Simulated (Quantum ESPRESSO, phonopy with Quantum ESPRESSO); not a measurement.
## Grüneisen parameters and expansion of ZrO2 (Fm-3m)

Wanted: mode Grüneisen parameters of ZrO2 and a free-energy fit over volumes.

Main program and level: Quantum ESPRESSO 7.5; DFT LDA, scalar-relativistic, plane waves, PseudoDojo norm-conserving pseudopotentials.

Most raw output is cut from this account.

The database entry behind the starting cell differs from later determinations by our own check (about 0.5 % short), so it need not match the best structure at ambient conditions.

## Step 1: The structure

Symmetry: Fm-3m, No. 225, cubic system. The conventional cell has a = 5.070 Å, b = 5.070 Å, c = 5.070 Å, α = 90.00°, β = 90.00°, γ = 90.00°. Nearest to Zr lie 8 O at 2.20 Å. O has 4 Zr at 2.20 Å nearest. Farther neighbours and most contacts between anions are not listed.

As a file:

```cif
data_structure
_symmetry_space_group_name_H-M 'Fm-3m'
_symmetry_Int_Tables_number 225
_cell_length_a 5.0700
_cell_length_b 5.0700
_cell_length_c 5.0700
_cell_angle_alpha 90.000
_cell_angle_beta 90.000
_cell_angle_gamma 90.000
_cell_volume 130.32
loop_
_atom_site_label
_atom_site_type_symbol
_atom_site_symmetry_multiplicity
_atom_site_Wyckoff_symbol
_atom_site_fract_x
_atom_site_fract_y
_atom_site_fract_z
_atom_site_occupancy
Zr1 Zr 4 a 0.00000 0.00000 0.00000 1
O1 O 8 c 0.25000 0.75000 0.75000 1
```

## Step 2: Probe on a coarse mesh

A cheap single point shows whether the cell is a metal or an insulator and how far it is from rest; that sets the k-mesh and the occupations of what follows.

probe.in reads:

```
&CONTROL
  calculation = 'scf'
  prefix      = 'x'
  outdir      = './tmp'
  pseudo_dir  = './pseudo'
  tprnfor     = .true.
  tstress     = .true.
  verbosity   = 'high'
/
&SYSTEM
  ibrav       = 0
  nat         = 3
  ntyp        = 2
  ecutwfc     = 84.0
  occupations = 'smearing'
  smearing    = 'gaussian'
  degauss     = 0.01
/
&ELECTRONS
  conv_thr         = 1.0d-07
  mixing_beta      = 0.7
  electron_maxstep = 100
/
ATOMIC_SPECIES
 Zr     91.2240  Zr.upf
 O      15.9990  O.upf
CELL_PARAMETERS angstrom
     0.000000000    2.535000000    2.535000000
     2.535000000    0.000000000    2.535000000
     2.535000000    2.535000000    0.000000000
ATOMIC_POSITIONS crystal
 Zr     0.000000000   0.000000000   0.000000000
 O      0.250000000   0.250000000   0.250000000
 O      0.750000000   0.750000000   0.750000000
K_POINTS automatic
 6 6 6 0 0 0
```

Run with:

```console
OMP_NUM_THREADS=1 mpirun -n 8 pw.x -nk 8 -in probe.in > probe.out
```

The job ended after 2.6 s (8 MPI ranks of Arm Neoverse V1, shared host; 20 s of CPU time).

A gap read on the k-mesh alone can miss the band edges.

This step gave:

```
volume per atom   : 10.86 Å³
pressure          : -7.010 GPa
gap on the k-mesh : 3.286 eV
```

The start is under -7.0 GPa at this level and looks like an insulator or semiconductor on this mesh.

## Step 3: Finding the static equilibrium

The vibrations must be taken about the equilibrium of this functional, not about the starting cell, so the structure is relaxed.

relax.in reads:

```
&CONTROL
  calculation   = 'vc-relax'
  prefix        = 'x'
  outdir        = './tmp'
  pseudo_dir    = './pseudo'
  tprnfor       = .true.
  tstress       = .true.
  forc_conv_thr = 2.0d-05
  etot_conv_thr = 1.0d-07
  nstep         = 40
/
&SYSTEM
  ibrav       = 0
  nat         = 3
  ntyp        = 2
  ecutwfc     = 84.0
  occupations = 'fixed'
  nbnd        = 14
/
&ELECTRONS
  conv_thr         = 1.0d-11
  mixing_beta      = 0.7
  electron_maxstep = 100
/
&IONS
/
&CELL
  press_conv_thr = 0.1
/
ATOMIC_SPECIES
 Zr     91.2240  Zr.upf
 O      15.9990  O.upf
CELL_PARAMETERS angstrom
     0.000000000    2.535000000    2.535000000
     2.535000000    0.000000000    2.535000000
     2.535000000    2.535000000    0.000000000
ATOMIC_POSITIONS crystal
 Zr     0.000000000   0.000000000   0.000000000
 O      0.250000000   0.250000000   0.250000000
 O      0.750000000   0.750000000   0.750000000
K_POINTS automatic
 8 8 8 0 0 0
```

Run with:

```console
OMP_NUM_THREADS=1 mpirun -n 8 pw.x -nk 8 -in relax.in > relax.out
```

Wall time 19 s (8 MPI ranks); 2.5 min of CPU time.

Step by step:

| step | energy less that of the first step (eV) | largest force (eV/Å) | volume (Å³) |
| --- | --- | --- | --- |
| 1 | 0.0000 | 0.0000 | 32.58 |
| 2 | -0.0176 | 0.0000 | 31.43 |
| 3 | -0.0196 | 0.0000 | 31.72 |
| 4 | -0.0196 | 0.0000 | 31.71 |
| 5 | -0.0196 | 0.0000 | 31.71 |
| 6 | -0.0194 | 0.0000 | 31.71 |

| conventional cell, symmetrised | before | after | change |
| --- | --- | --- | --- |
| a (Å) | 5.070 | 5.024 | -0.9 % |
| b (Å) | 5.070 | 5.024 | -0.9 % |
| c (Å) | 5.070 | 5.024 | -0.9 % |
| volume (Å³/atom) | 10.86 | 10.57 | -2.7 % |

Final coordinates:

```
CELL_PARAMETERS angstrom
0.00000 2.51208 2.51208
2.51208 0.00000 2.51208
2.51208 2.51208 0.00000
ATOMIC_POSITIONS crystal
Zr 0.00000 0.00000 0.00000
O 0.25000 0.25000 0.25000
O 0.75000 0.75000 0.75000
```

Numbers from this step:

```yaml
volume_per_atom: 10.57 Å³
pressure: -0.02 GPa
gap_on_the_k_mesh: 3.358 eV
```

After the last step pw.x solved the final cell once more on a basis chosen for it, which moves the energy without moving the atoms.

## Step 4: Ground state at this cell

A tight ground state at this cell gives the energy of this member; its pressure is the stress at this cutoff, which can carry an offset from the finite basis.

scf.in reads:

```
&CONTROL
  calculation = 'scf'
  prefix      = 'x'
  outdir      = './tmp'
  pseudo_dir  = './pseudo'
  tprnfor     = .true.
  tstress     = .true.
/
&SYSTEM
  ibrav       = 0
  nat         = 3
  ntyp        = 2
  ecutwfc     = 84.0
  occupations = 'fixed'
  nbnd        = 14
/
&ELECTRONS
  conv_thr         = 1.0d-12
  mixing_beta      = 0.7
  electron_maxstep = 100
/
ATOMIC_SPECIES
 Zr     91.2240  Zr.upf
 O      15.9990  O.upf
CELL_PARAMETERS angstrom
     0.000000000    2.512082931    2.512082931
     2.512082931    0.000000000    2.512082931
     2.512082931    2.512082931    0.000000000
ATOMIC_POSITIONS crystal
 Zr     0.000000000   0.000000000   0.000000000
 O      0.250000000   0.250000000   0.250000000
 O      0.750000000   0.750000000   0.750000000
K_POINTS automatic
 8 8 8 0 0 0
```

Run with:

```console
OMP_NUM_THREADS=1 mpirun -n 8 pw.x -nk 8 -in scf.in > scf.out
```

It took 5.2 s on 8 MPI ranks; 41 s of CPU time.

On a basis chosen for the relaxed cell the pressure is -0.02 GPa, small enough for phonons.

## Step 5: Zone-centre response

In a polar crystal the Born charges and ε∞ give the long-range dipole term that a finite supercell misses. They are those of this k-mesh and were not tested on a denser one; where the gap is small they converge slowly, and the LO modes with them.

ph.in reads:

```
phonons
&INPUTPH
  prefix = 'x'
  outdir = './tmp'
  fildyn = 'x.dyn'
  tr2_ph = 1.0d-18
  epsil  = .true.
/
0.000000000 0.000000000 0.000000000
```

scf.in is that of step 4.

Run with:

```console
OMP_NUM_THREADS=1 mpirun -n 8 ph.x -nk 8 -in ph.in > ph.out
```

Wall time 99 s (8 MPI ranks).

ε∞:

```
5.77 0.00 0.00
0.00 5.77 0.00
0.00 0.00 5.77
```

Born charge (rows field, columns displacement), before the sum rule (e), principal values of the symmetric part by kind of site:

| atom | atoms with these values | low | middle | high | mean |
| --- | --- | --- | --- | --- | --- |
| Zr1 | 1 | 5.74 | 5.74 | 5.74 | 5.74 |
| O2 | 2 | -2.87 | -2.87 | -2.87 | -2.87 |

In full for O2:

```
-2.87  0.00  0.00
 0.00 -2.87  0.00
 0.00  0.00 -2.87
```

The Born charges sum to zero within 1.9e-4 e; the rest is removed before use. Acoustic frequencies in this log differ from zero by the error of the sum rule, which ph.x does not impose.

## Step 6: Forces on a displaced cell

One atom (for the harmonic constants) or a pair of atoms (for the cubic ones) is moved by a few hundredths of an ångström; the forces on all atoms give a column of force constants. The threshold is tight because the forces are small.

System of this step: ZrO2. The structure is orthorhombic, space group Imm2 (No. 44). The conventional cell has a = 7.105 Å, b = 10.048 Å, c = 7.105 Å, α = 90.00°, β = 90.00°, γ = 90.00°. Nearest to Zr lie 8 O at 2.16 to 2.19 Å. Nearest to Zr lie 8 O at 2.18 Å. O has 4 Zr at 2.16 to 2.18 Å nearest. Farther neighbours and most contacts between anions are not listed.

disp-00001.in reads:

```
&CONTROL
  calculation = 'scf'
  prefix      = 'x'
  outdir      = './tmp'
  pseudo_dir  = './pseudo'
  tprnfor     = .true.
  disk_io     = 'none'
/
&SYSTEM
  ibrav       = 0
  nat         = 24
  ntyp        = 2
  ecutwfc     = 84.0
  occupations = 'fixed'
  nbnd        = 98
/
&ELECTRONS
  conv_thr         = 1.0d-11
  mixing_beta      = 0.7
  electron_maxstep = 100
/
ATOMIC_SPECIES
 Zr     91.2240  Zr.upf
 O      15.9990  O.upf
CELL_PARAMETERS angstrom
     0.000000000    5.024165862    5.024165862
     5.024165862    0.000000000    5.024165862
     5.024165862    5.024165862    0.000000000
ATOMIC_POSITIONS crystal
 Zr     0.002814823   0.000000000   0.000000000
 Zr     0.500000000   0.000000000   0.000000000
 Zr     0.000000000   0.500000000   0.000000000
 Zr     0.500000000   0.500000000   0.000000000
 Zr     0.000000000   0.000000000   0.500000000
 Zr     0.500000000   0.000000000   0.500000000
 Zr     0.000000000   0.500000000   0.500000000
 Zr     0.500000000   0.500000000   0.500000000
 O      0.125000000   0.125000000   0.125000000
 O      0.625000000   0.125000000   0.125000000
 O      0.125000000   0.625000000   0.125000000
 O      0.625000000   0.625000000   0.125000000
 O      0.125000000   0.125000000   0.625000000
 O      0.625000000   0.125000000   0.625000000
 O      0.125000000   0.625000000   0.625000000
 O      0.625000000   0.625000000   0.625000000
 O      0.375000000   0.375000000   0.375000000
 O      0.875000000   0.375000000   0.375000000
 O      0.375000000   0.875000000   0.375000000
 O      0.875000000   0.875000000   0.375000000
 O      0.375000000   0.375000000   0.875000000
 O      0.875000000   0.375000000   0.875000000
 O      0.375000000   0.875000000   0.875000000
 O      0.875000000   0.875000000   0.875000000
K_POINTS automatic
 3 3 3 0 0 0
```

Run with:

```console
OMP_NUM_THREADS=1 mpirun -n 4 pw.x -nk 4 -in disp-00001.in > disp-00001.out
```

Wall time 4.7 min (4 MPI ranks); 19 min of CPU time.

Force by atom:

| atom | x (eV/Å) | y (eV/Å) | z (eV/Å) | size |
| --- | --- | --- | --- | --- |
| Zr1 | 0.000 | -0.218 | -0.218 | 0.309 |
| Zr2 | 0.000 | 0.130 | 0.130 | 0.184 |
| Zr3 | 0.064 | -0.064 | 0.066 | 0.112 |
| Zr4 | -0.064 | 0.066 | -0.064 | 0.112 |
| Zr5 | 0.064 | 0.066 | -0.064 | 0.112 |
| Zr6 | -0.064 | -0.064 | 0.066 | 0.112 |
| Zr7 | 0.000 | 0.002 | 0.002 | 0.003 |
| Zr8 | 0.000 | -0.005 | -0.005 | 0.006 |
| O9 | -0.007 | 0.015 | 0.015 | 0.022 |
| O10 | 0.011 | 0.010 | 0.010 | 0.018 |
| O11 | 0.000 | 0.021 | 0.022 | 0.031 |
| O12 | 0.000 | -0.014 | -0.014 | 0.019 |
| O13 | 0.000 | 0.022 | 0.021 | 0.031 |
| O14 | 0.000 | -0.014 | -0.014 | 0.019 |
| O15 | -0.015 | 0.001 | 0.001 | 0.015 |
| O16 | 0.015 | 0.001 | 0.001 | 0.015 |
| O17 | 0.015 | 0.001 | 0.001 | 0.015 |
| O18 | -0.015 | 0.001 | 0.001 | 0.015 |
| O19 | 0.000 | -0.014 | -0.014 | 0.019 |
| O20 | 0.000 | 0.021 | 0.022 | 0.031 |
| O21 | 0.000 | -0.014 | -0.014 | 0.019 |
| O22 | 0.000 | 0.022 | 0.021 | 0.031 |
| O23 | 0.007 | 0.015 | 0.015 | 0.022 |
| O24 | -0.011 | 0.010 | 0.010 | 0.018 |

At this level the gap is 3.36 eV on the k-mesh of the self-consistent run, which can miss the band edges.

## Step 7: A displaced supercell

disp-00002.in, as its differences from disp-00001.in of step 6:

```diff
@@ -29,3 +29,3 @@
 ATOMIC_POSITIONS crystal
- Zr     0.002814823   0.000000000   0.000000000
+ Zr     0.000000000   0.000000000   0.000000000
  Zr     0.500000000   0.000000000   0.000000000
@@ -37,3 +37,3 @@
  Zr     0.500000000   0.500000000   0.500000000
- O      0.125000000   0.125000000   0.125000000
+ O      0.127814823   0.125000000   0.125000000
  O      0.625000000   0.125000000   0.125000000
```

Run with:

```console
OMP_NUM_THREADS=1 mpirun -n 4 pw.x -nk 4 -in disp-00002.in > disp-00002.out
```

Elapsed: 7.3 min, on 4 MPI ranks.

## Step 8: Lattice dynamics at this volume, V/V0 1

This step: DFT LDA, scalar-relativistic, plane waves, PseudoDojo norm-conserving pseudopotentials (phonopy with Quantum ESPRESSO 4.10.0 / 7.5).

Run time: 7.3 min. Hardware: 8 threads; 48 min of CPU time.

This step gave:

```yaml
point_group: m-3m
highest_frequency: 694.7 cm⁻¹
lowest_frequency_on_the_path: -190.4 cm⁻¹
```

Phonopy, LO-TO term from ph.x's tensors. The phonon branches at the labelled points (cm⁻¹):

| point | branch 1 | branch 2 | branch 3 | branch 4 | branch 5 | branch 6 | branch 7 | branch 8 | branch 9 |
| --- | --- | --- | --- | --- | --- | --- | --- | --- | --- |
| Γ | 0 | 0 | 0 | 265 | 265 | 583 | 583 | 583 | 667 |
| halfway | 105 | 105 | 262 | 299 | 299 | 401 | 580 | 580 | 682 |
| X | -190 | 140 | 140 | 321 | 321 | 360 | 565 | 565 | 695 |
| halfway | -154 | 141 | 162 | 327 | 329 | 352 | 561 | 568 | 686 |
| U | 89 | 143 | 207 | 304 | 353 | 366 | 548 | 579 | 664 |
| jump to K | 89 | 143 | 207 | 304 | 353 | 366 | 548 | 579 | 664 |
| halfway | 133 | 135 | 224 | 287 | 415 | 494 | 500 | 594 | 633 |
| Γ | 0 | 0 | 0 | 265 | 265 | 583 | 583 | 583 | 667 |
| halfway | 113 | 113 | 191 | 348 | 348 | 546 | 546 | 550 | 633 |
| L | 128 | 128 | 269 | 410 | 410 | 517 | 518 | 518 | 596 |
| halfway | 138 | 206 | 262 | 313 | 323 | 456 | 504 | 610 | 617 |
| W | 144 | 197 | 208 | 263 | 263 | 474 | 474 | 632 | 635 |
| halfway | -110 | 142 | 182 | 294 | 330 | 380 | 542 | 586 | 678 |
| X | -190 | 140 | 140 | 321 | 321 | 360 | 565 | 565 | 695 |

The modes has structure finer than the step of the table below, so its rows give means over 25 cm⁻¹, whole bins alone (the curve runs from -194 to 725 cm⁻¹). Peaks (cm⁻¹: height): O 314.7: 0.0159, 580.8: 0.0290; Zr 135.4: 0.0423, 262.6: 0.0147.

Phonopy on the run's constants, 19x19x19 mesh, Gaussian sigma 6.6 cm⁻¹. The modes by wavenumber; means over each step; values in 1/cm⁻¹/cell:

| wavenumber (cm⁻¹) | O | Zr |
| --- | --- | --- |
| -175 | 2.7e-4 | 0 |
| -150 | 3.8e-4 | 0 |
| -125 | 5.3e-4 | 0 |
| -100 | 4.4e-4 | 0 |
| -75 | 2.6e-4 | 0 |
| -50 | 2.1e-4 | 0 |
| -25 | 1.8e-4 | 5.0e-7 |
| 0 | 8.4e-6 | 1.4e-5 |
| 25 | 1.3e-4 | 1.1e-4 |
| 50 | 4.6e-4 | 5.2e-4 |
| 75 | 8.3e-4 | 0.00172 |
| 100 | 0.00124 | 0.00597 |
| 125 | 0.00140 | 0.0266 |
| 150 | 0.00162 | 0.0229 |
| 175 | 0.00209 | 0.00860 |
| 200 | 0.00246 | 0.00817 |
| 225 | 0.00375 | 0.00740 |
| 250 | 0.00538 | 0.0108 |
| 275 | 0.00888 | 0.0110 |
| 300 | 0.0147 | 0.00644 |
| 325 | 0.0144 | 0.00363 |
| 350 | 0.0114 | 0.00193 |
| 375 | 0.0111 | 6.0e-4 |
| 400 | 0.0115 | 2.8e-4 |
| 425 | 0.00924 | 1.9e-4 |
| 450 | 0.00948 | 2.1e-4 |
| 475 | 0.00679 | 1.1e-4 |
| 500 | 0.0107 | 5.3e-5 |
| 525 | 0.0140 | 3.7e-5 |
| 550 | 0.0147 | 5.9e-5 |
| 575 | 0.0245 | 9.9e-5 |
| 600 | 0.0197 | 2.5e-4 |
| 625 | 0.0153 | 6.7e-4 |
| 650 | 0.0123 | 9.9e-4 |
| 675 | 0.00804 | 5.5e-4 |
| 700 | 0.00145 | 3.9e-5 |

No LO-TO term. The modes at Γ (shares of kinetic energy by element, %):

| mode | frequency (cm⁻¹) | symmetry | Zr % | O % |
| --- | --- | --- | --- | --- |
| 1 | 0.0 | T1u | 74 | 26 |
| 2 | 0.0 | T1u | 74 | 26 |
| 3 | 0.0 | T1u | 74 | 26 |
| 4 | 265.4 | T1u | 26 | 74 |
| 5 | 265.4 | T1u | 26 | 74 |
| 6 | 265.4 | T1u | 26 | 74 |
| 7 | 583.0 | T2g | 0 | 100 |
| 8 | 583.0 | T2g | 0 | 100 |
| 9 | 583.0 | T2g | 0 | 100 |

Displacements in mode 6 (265.4 cm⁻¹), the largest set to 1:
```
Zr1 -0.35 -0.13 -0.02
O2   1.00  0.38  0.07
O3   1.00  0.38  0.07
```

Displacements in mode 9 (583.0 cm⁻¹), the largest set to 1:
```
Zr1  0.00  0.00  0.00
O2   0.65  0.12  1.00
O3  -0.65 -0.12 -1.00
```

The lowest frequency on the path is -190 cm⁻¹, so the cell is unstable here and gives no valid free energy.

The time given is that of the 2 pw.x runs on displaced cells behind this step.

## Step 9: Ground state at this cell, V/V0 1.015

This step: DFT LDA, scalar-relativistic, plane waves, PseudoDojo norm-conserving pseudopotentials (Quantum ESPRESSO 7.5).

System of this step: ZrO2. It takes space group Fm-3m (No. 225, cubic). The conventional cell has a = 5.049 Å, b = 5.049 Å, c = 5.049 Å, α = 90.00°, β = 90.00°, γ = 90.00°. Nearest to Zr lie 8 O at 2.19 Å. Nearest to O lie 4 Zr at 2.19 Å. Farther neighbours and most contacts between anions are not listed.

scf.in, as its differences from that of step 5:

```diff
@@ -25,5 +25,5 @@
 CELL_PARAMETERS angstrom
-     0.000000000    2.512082931    2.512082931
-     2.512082931    0.000000000    2.512082931
-     2.512082931    2.512082931    0.000000000
+     0.000000000    2.524581062    2.524581062
+     2.524581062    0.000000000    2.524581062
+     2.524581062    2.524581062    0.000000000
 ATOMIC_POSITIONS crystal
```

Run with:

```console
OMP_NUM_THREADS=1 mpirun -n 8 pw.x -nk 8 -in scf.in > scf.out
```

Elapsed: 5.6 s, on 8 MPI ranks.

At this level the gap is 3.32 eV on the k-mesh of the self-consistent run, which can miss the band edges.

## Step 10: Zone-centre response

ph.in is that of step 5.

scf.in is that of step 9.

Run with:

```console
OMP_NUM_THREADS=1 mpirun -n 8 ph.x -nk 8 -in ph.in > ph.out
```

Elapsed: 98 s, on 8 MPI ranks; 13 min of CPU time.

The Born charges sum to zero within 2.1e-4 e; the rest is removed before use. Acoustic frequencies in this log differ from zero by the error of the sum rule, which ph.x does not impose.

## Step 11: Forces on a displaced cell

System of this step: ZrO2. The structure is orthorhombic, space group Imm2 (No. 44). Conventional cell: a = 7.141 Å, b = 10.098 Å, c = 7.141 Å, α = 90.00°, β = 90.00°, γ = 90.00°. Nearest to Zr lie 8 O at 2.17 to 2.20 Å. Nearest to Zr lie 8 O at 2.19 Å. Zr has 8 O at 2.19 Å nearest. Nearest to O lie 4 Zr at 2.17 to 2.19 Å. Farther neighbours and most contacts between anions are not listed.

disp-00001.in, as its differences from that of step 6:

```diff
@@ -25,7 +25,7 @@
 CELL_PARAMETERS angstrom
-     0.000000000    5.024165862    5.024165862
-     5.024165862    0.000000000    5.024165862
-     5.024165862    5.024165862    0.000000000
+     0.000000000    5.049162124    5.049162124
+     5.049162124    0.000000000    5.049162124
+     5.049162124    5.049162124    0.000000000
 ATOMIC_POSITIONS crystal
- Zr     0.002814823   0.000000000   0.000000000
+ Zr     0.002800888   0.000000000   0.000000000
  Zr     0.500000000   0.000000000   0.000000000
```

Run with:

```console
OMP_NUM_THREADS=1 mpirun -n 4 pw.x -nk 4 -in disp-00001.in > disp-00001.out
```

Elapsed: 4.9 min, on 4 MPI ranks.

## Step 12: Phonons, V/V0 1.015

This step: DFT LDA, scalar-relativistic, plane waves, PseudoDojo norm-conserving pseudopotentials (phonopy with Quantum ESPRESSO 4.10.0 / 7.5).

Elapsed: 7.7 min, on 8 threads; 50 min of CPU time.

Phonopy, LO-TO term from ph.x's tensors. Phonon branches along the path, in cm⁻¹:

| point | branch 1 | branch 2 | branch 3 | branch 4 | branch 5 | branch 6 | branch 7 | branch 8 | branch 9 |
| --- | --- | --- | --- | --- | --- | --- | --- | --- | --- |
| Γ | 0 | 0 | 0 | 249 | 249 | 570 | 570 | 570 | 655 |
| halfway | 99 | 99 | 257 | 284 | 284 | 388 | 567 | 567 | 670 |
| X | -202 | 132 | 132 | 308 | 308 | 354 | 552 | 552 | 682 |
| halfway | -169 | 133 | 154 | 313 | 316 | 346 | 548 | 556 | 674 |
| U | 46 | 135 | 198 | 295 | 340 | 356 | 535 | 567 | 651 |
| jump to K | 47 | 135 | 198 | 295 | 340 | 356 | 535 | 567 | 651 |
| halfway | 128 | 129 | 217 | 272 | 402 | 481 | 488 | 582 | 622 |
| Γ | 0 | 0 | 0 | 249 | 249 | 570 | 570 | 570 | 655 |
| halfway | 108 | 108 | 184 | 334 | 334 | 533 | 533 | 538 | 622 |
| L | 121 | 121 | 256 | 397 | 397 | 505 | 505 | 509 | 584 |
| halfway | 130 | 200 | 250 | 300 | 312 | 445 | 492 | 598 | 605 |
| W | 135 | 179 | 191 | 255 | 255 | 463 | 463 | 620 | 623 |
| halfway | -132 | 133 | 175 | 280 | 321 | 369 | 530 | 574 | 665 |
| X | -202 | 132 | 132 | 308 | 308 | 354 | 552 | 552 | 682 |

The lowest frequency on the path is -202 cm⁻¹, so the cell is unstable here and gives no valid free energy. The highest zone-centre mode (no LO–TO term) moved by -2.2 % for a volume change of +1.5 %.

The time given is that of the 2 pw.x runs on displaced cells behind this step.

## Step 13: Self-consistent run, V/V0 0.985

This step: DFT LDA, scalar-relativistic, plane waves, PseudoDojo norm-conserving pseudopotentials (Quantum ESPRESSO 7.5).

System of this step: ZrO2. It takes space group Fm-3m (No. 225, cubic). Conventional cell: a = 4.999 Å, b = 4.999 Å, c = 4.999 Å, α = 90.00°, β = 90.00°, γ = 90.00°. Zr has 8 O at 2.16 Å nearest. Nearest to O lie 4 Zr at 2.16 Å. Farther neighbours and most contacts between anions are not listed.

scf.in, as its differences from that of step 10:

```diff
@@ -25,5 +25,5 @@
 CELL_PARAMETERS angstrom
-     0.000000000    2.524581062    2.524581062
-     2.524581062    0.000000000    2.524581062
-     2.524581062    2.524581062    0.000000000
+     0.000000000    2.499459186    2.499459186
+     2.499459186    0.000000000    2.499459186
+     2.499459186    2.499459186    0.000000000
 ATOMIC_POSITIONS crystal
```

Run with:

```console
OMP_NUM_THREADS=1 mpirun -n 8 pw.x -nk 8 -in scf.in > scf.out
```

Wall time 5.3 s (8 MPI ranks); 42 s of CPU time.

The run ends at a pressure of 4.21 GPa.

## Step 14: Born charges and dielectric tensor

ph.in is that of step 10.

scf.in is that of step 13.

Run with:

```console
OMP_NUM_THREADS=1 mpirun -n 8 ph.x -nk 8 -in ph.in > ph.out
```

Elapsed: 97 s, on 8 MPI ranks.

ε∞:

```
5.76 0.00 0.00
0.00 5.76 0.00
0.00 0.00 5.76
```

The Born charges sum to zero within 1.9e-4 e; the rest is removed before use. Acoustic frequencies in this log differ from zero by the error of the sum rule, which ph.x does not impose.

(Part 1 of 2 ends here.)

[Logs are printed without paths, hosts, clocks, repeated set-up lines and the standing remarks that a program may print on its own settings, such as how far it seeks lower states.]

[Hosts, paths, dates, database ids (printed as entryN), source tags and the programs' standing remarks are cut or masked in the printed files.]

[A step with changed settings may run another functional than the one named; its input shows which.]

[Of the runs on displaced cells, only some may be shown.]
